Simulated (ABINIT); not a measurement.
# Beyond one shot: YOF (P4/nmm), part 3 of 3

Aim: iterate the self-energy on YOF (P4/nmm) and follow the gap from cycle to cycle.

ABINIT 10.8.3; LDA and many-body steps on it, plane waves. Known limits of the many-body steps: not at the basis limit; no spin-orbit coupling; coarse k mesh.

So far. Step 10 (evGW, cycle 1): Against G0W0 in ABINIT (4×4×2 mesh, 98 bands, screening to 130.6 eV, Godby-Needs plasmon pole), the gap moves by +0.692 eV. Step 13 (evGW, cycle 2): Against the cycle before, the gap moves by +0.048 eV.

## (14) Screening, 4×4×2 mesh, 98 bands, screening to 130.6 eV

This step: RPA screening on LDA, plane waves, norm-conserving pseudopotentials.

run.abi reads:

```
acell 3*1.0 Angstrom
rprim 
  3.832268950000 0.000000000000 0.000000000000
  0.000000000000 3.832268950000 0.000000000000
  0.000000000000 0.000000000000 5.446658780000
ntypat 3
znucl 39 8 9
natom 6
typat 1 1 2 2 3 3
xred 
  0.500000000000 0.000000000000 0.711475520000
  0.000000000000 0.500000000000 0.288524480000
  0.000000000000 0.000000000000 0.500000000000
  0.500000000000 0.500000000000 0.500000000000
  0.500000000000 0.500000000000 0.000000000000
  0.000000000000 0.000000000000 0.000000000000
pp_dirpath "pseudos"
pseudos "Y.upf, O.upf, F.upf"
ecut 36
ngkpt 4 4 2
nshiftk 1
shiftk 0 0 0
kptopt 1
chksymbreak 0
istwfk *1
occopt 1
irdwfk 1
optdriver 3
nband 98
ecuteps 4.8
inclvkb 2
awtr 1
symchi 1
gwcalctyp 10
mbpt_sciss 3.224 eV
nqptdm 1
qptdm 
  0 0 0
indata_prefix "in"
outdata_prefix "out"
tmpdata_prefix "tmp"
```

The run is started by

```
$ OMP_NUM_THREADS=1 mpirun -n 4 abinit run.abi > log
```

Numbers of over 12 decimals in the logs are rounded to 6 here.

What it wrote:

```text
.Version 10.8.3 of ABINIT. v10.8.2 released Aug 2026.

 Symmetries : space group P4/n m m (#129); Bravais tP (primitive tetrag.)
[... echo of the input left out ...]
== DATASET  1 ==================================================================
-   mpi_nproc: 4, omp_nthreads: 1 (-1 if OMP is not activated)

--- !DatasetInfo
iteration_state: {dtset: 1, }
dimensions: {natom: 6, nkpt: 12, mband: 98, nsppol: 1, nspinor: 1, nspden: 1, mpw: 5612, }
cutoff_energies: {ecut:  36.0, pawecutdg:  -1.0, }
[...]
[... chi0 elements left out ...]
 For q-point:  0.000010 0.000020 0.000030
  dielectric constant =   2.7740
  dielectric constant without local fields =   3.0137

  Average fulfillment of the sum rule on Im[epsilon] for q-point    1 :     58.57  [%]
[... wings left out ...]
== END DATASET(S) ==============================================================
================================================================================

 -outvars: echo values of variables after computation  --------
           etotal      0.0000000000E+00
            nband          98
             nkpt          12
          spgroup         129
 [... the other variables as echoed above ...]

 Calculation completed.
```

Wall time 26 s (4 MPI ranks of Arm Neoverse V2, shared host); peak memory 1.7 GiB; 1.7 min of CPU time.

Numbers from this step:

```yaml
eps_infinity_with_local_fields_on_this_mesh_along_the_program_s_q_direction: 2.774
the_same_without_local_fields: 3.014
plasma_frequency: 28.76 eV
plane_waves_in_the_screening_matrix: 263
```

This screening uses the functional's bands under a rigid shift, the mean opening of the cycle before.

## (15) Screening, 4×4×2 mesh, 98 bands, screening to 130.6 eV

This step: RPA screening on LDA from quasiparticle energies, plane waves, norm-conserving pseudopotentials.

Changes to run.abi since step 14:

```diff
@@ -33,7 +33,17 @@
 symchi 1
+irdqps 1
 gwcalctyp 10
-mbpt_sciss 3.224 eV
-nqptdm 1
+nqptdm 11
 qptdm 
-  0 0 0
+  0.2500000000 0.0000000000 0.0000000000
+  0.5000000000 0.0000000000 0.0000000000
+  0.2500000000 0.2500000000 0.0000000000
+  0.5000000000 0.2500000000 0.0000000000
+  0.5000000000 0.5000000000 0.0000000000
+  0.0000000000 0.0000000000 0.5000000000
+  0.2500000000 0.0000000000 0.5000000000
+  0.5000000000 0.0000000000 0.5000000000
+  0.2500000000 0.2500000000 0.5000000000
+  0.5000000000 0.2500000000 0.5000000000
+  0.5000000000 0.5000000000 0.5000000000
 indata_prefix "in"
```

mrgscr.stdin reads:

```
2
merged
q0_SCR
out_SCR
1
```

The run is started by

```
$ OMP_NUM_THREADS=1 mpirun -n 4 abinit run.abi > log; mrgscr < mrgscr.stdin
```

What it wrote:

```text
.Version 10.8.3 of ABINIT. v10.8.2 released Aug 2026.

 Symmetries : space group P4/n m m (#129); Bravais tP (primitive tetrag.)
[... echo of the input left out ...]
== DATASET  1 ==================================================================
-   mpi_nproc: 4, omp_nthreads: 1 (-1 if OMP is not activated)

--- !DatasetInfo
iteration_state: {dtset: 1, }
dimensions: {natom: 6, nkpt: 12, mband: 98, nsppol: 1, nspinor: 1, nspden: 1, mpw: 5612, }
cutoff_energies: {ecut:  36.0, pawecutdg:  -1.0, }
[...]
q-point number  1        q = ( 0.250000, 0.000000, 0.000000) [r.l.u.]
--------------------------------------------------------------------------------
[... chi0 elements left out ...]
  Average fulfillment of the sum rule on Im[epsilon] for q-point    2 :     70.25  [%]

--------------------------------------------------------------------------------
  q-point number  2        q = ( 0.500000, 0.000000, 0.000000) [r.l.u.]
--------------------------------------------------------------------------------
[... chi0 elements left out ...]
  Average fulfillment of the sum rule on Im[epsilon] for q-point    3 :     62.74  [%]

 [... 9 further q-points ...]
```

Elapsed: 54 s, on 4 MPI ranks; peak memory 1.6 GiB; 3.6 min of CPU time.

This step gave:

- plasma frequency: 28.76 eV
- plane waves in the screening matrix: 263

This screening reads the quasiparticle levels of the cycle before.

## (16) evGW, cycle 3

This step: evGW on LDA, plane waves, norm-conserving pseudopotentials.

Changes to run.abi since step 15:

```diff
@@ -27,12 +27,10 @@
 irdwfk 1
-optdriver 3
+optdriver 4
 nband 98
-ecuteps 4.8
-inclvkb 2
-awtr 1
-symchi 1
-irdqps 1
 gwcalctyp 10
-nqptdm 11
-qptdm 
+ecutsigx 36
+symsigma 1
+nkptgw 12
+kptgw 
+  0.0000000000 0.0000000000 0.0000000000
   0.2500000000 0.0000000000 0.0000000000
@@ -48,2 +46,19 @@
   0.5000000000 0.5000000000 0.5000000000
+bdgw 
+  13 30
+  13 30
+  13 30
+  13 30
+  13 30
+  13 30
+  13 30
+  13 30
+  13 30
+  13 30
+  13 30
+  13 30
+ecuteps 4.8
+irdscr 1
+ppmodel 1
+irdqps 1
 indata_prefix "in"
```

The run is started by

```
$ OMP_NUM_THREADS=1 mpirun -n 4 abinit run.abi > log
```

What it wrote:

```text
.Version 10.8.3 of ABINIT. v10.8.2 released Aug 2026.

 Symmetries : space group P4/n m m (#129); Bravais tP (primitive tetrag.)
[... echo of the input left out ...]
== DATASET  1 ==================================================================
-   mpi_nproc: 4, omp_nthreads: 1 (-1 if OMP is not activated)

--- !DatasetInfo
iteration_state: {dtset: 1, }
dimensions: {natom: 6, nkpt: 12, mband: 98, nsppol: 1, nspinor: 1, nspden: 1, mpw: 5612, }
cutoff_energies: {ecut:  36.0, pawecutdg:  -1.0, }
[...]
.  kptgw no:  3; Maximum DeltaE = (   0.005   0.000) for band index:  9
[...]
.  kptgw no: 11; Maximum DeltaE = (  -0.003   0.000) for band index: 16
.  kptgw no: 12; Maximum DeltaE = (  -0.004   0.000) for band index: 17

== END DATASET(S) ==============================================================
================================================================================

 -outvars: echo values of variables after computation  --------
           etotal      0.0000000000E+00
            nband          98
             nkpt          12
          spgroup         129
 [... the other variables as echoed above ...]

 Calculation completed.
```

Elapsed: 5.1 min, on 4 MPI ranks; peak memory 2.3 GiB.

Numbers from this step:

* quasiparticle gap on the mesh: 7.384 eV
* gap of the density functional on the mesh: 4.823 eV
* k of the valence top: 0.25, 0.25, 0.5
* k of the conduction bottom: 0, 0, 0
* least direct quasiparticle gap on the computed points: 7.651 eV

Against the cycle before, the gap moves by +0.004 eV.

## (17) The runs together

Times are wall times on 4 MPI ranks of Arm Neoverse V2, shared host, good to a factor of about two. A run's time includes the screening step that it read.

```tsv
run	mesh	bands	screening cutoff (eV)	DFT gap (eV)	gap on the mesh (eV)	direct (eV)	ε∞ used	time
G0W0	4×4×2	98	130.6	4.823	6.640	6.910	3.27	88 s
evGW0, cycle 1	4×4×2	98	130.6	4.823	6.968	7.241	3.27	6.3 min
evGW0, cycle 2	4×4×2	98	130.6	4.823	6.886	7.154	3.27	6.3 min
evGW0, cycle 3	4×4×2	98	130.6	4.823	6.883	7.153	3.27	6.3 min
evGW, cycle 1	4×4×2	98	130.6	4.823	7.332	7.599	2.84	6.4 min
evGW, cycle 2	4×4×2	98	130.6	4.823	7.380	7.647	2.78	6.5 min
evGW, cycle 3	4×4×2	98	130.6	4.823	7.384	7.651	2.77	6.5 min
```

## (18) What came out

```json
{"G0W0": "6.640 eV", "evGW0, cycle 1": "6.968 eV", "evGW0, cycle 2": "6.886 eV", "evGW0, cycle 3": "6.883 eV", "evGW, cycle 1": "7.332 eV", "evGW, cycle 2": "7.380 eV", "evGW, cycle 3": "7.384 eV", "known limits": "not at the basis limit; no spin-orbit coupling; coarse k mesh"}
```

What this shows: Only the bands that the input lists are updated; the others, empty or deep, keep the functional's energies or take a rigid shift. The evGW loop starts from the last levels of evGW0, so its cycles and time come on top of those. evGW0 ends at 6.88 eV, +0.24 eV from G0W0, after 3 cycles that took 15 min beside the first screening; the last moved the gap by 0.003 eV. evGW ends at 7.38 eV, +0.74 eV from G0W0, after 3 cycles that took 19 min beside the first screening; the last moved the gap by 0.004 eV. The first cycle of evGW0 takes the full correction, without the factor Z, so it overshoots the one-shot value. Bands and cutoff are finite, so the gap is not at the basis limit. The miss can reach some tenths of an eV and take either sign; the mesh is an error of its own. The 4×4×2 mesh is coarse for this cell, which bears on the long-range parts of exchange and screening. In the updated screening the q = 0 part is built from Kohn-Sham bands under a rigid shift, the other q from the quasiparticle levels. The many-body steps are scalar-relativistic: spin-orbit coupling is not in them.

[Paths, hosts, dates, memory and timing lines, banners, echoed tables and standing remarks are left out of the program output.]

[Logs are printed without paths, hosts, clocks, repeated set-up lines and the standing remarks that a program may print on its own settings, such as how far it seeks lower states.]

[Runs of the session that timed out or met a known fault of the program may be left out.]

[Hosts, paths, dates, database ids (printed as entryN), source tags and the programs' standing remarks are cut or masked in the printed files.]

[G0W0 gaps are taken among the corrected bands and points alone; a level outside them can change the order at an edge.]

[Where the unnamed code stands beside ABINIT at settings called matched, ABINIT's density can come from a denser mesh and the files from another edition; pairs whose starting gaps differed by over 0.03 eV were left out, so agreement reads better than it is.]
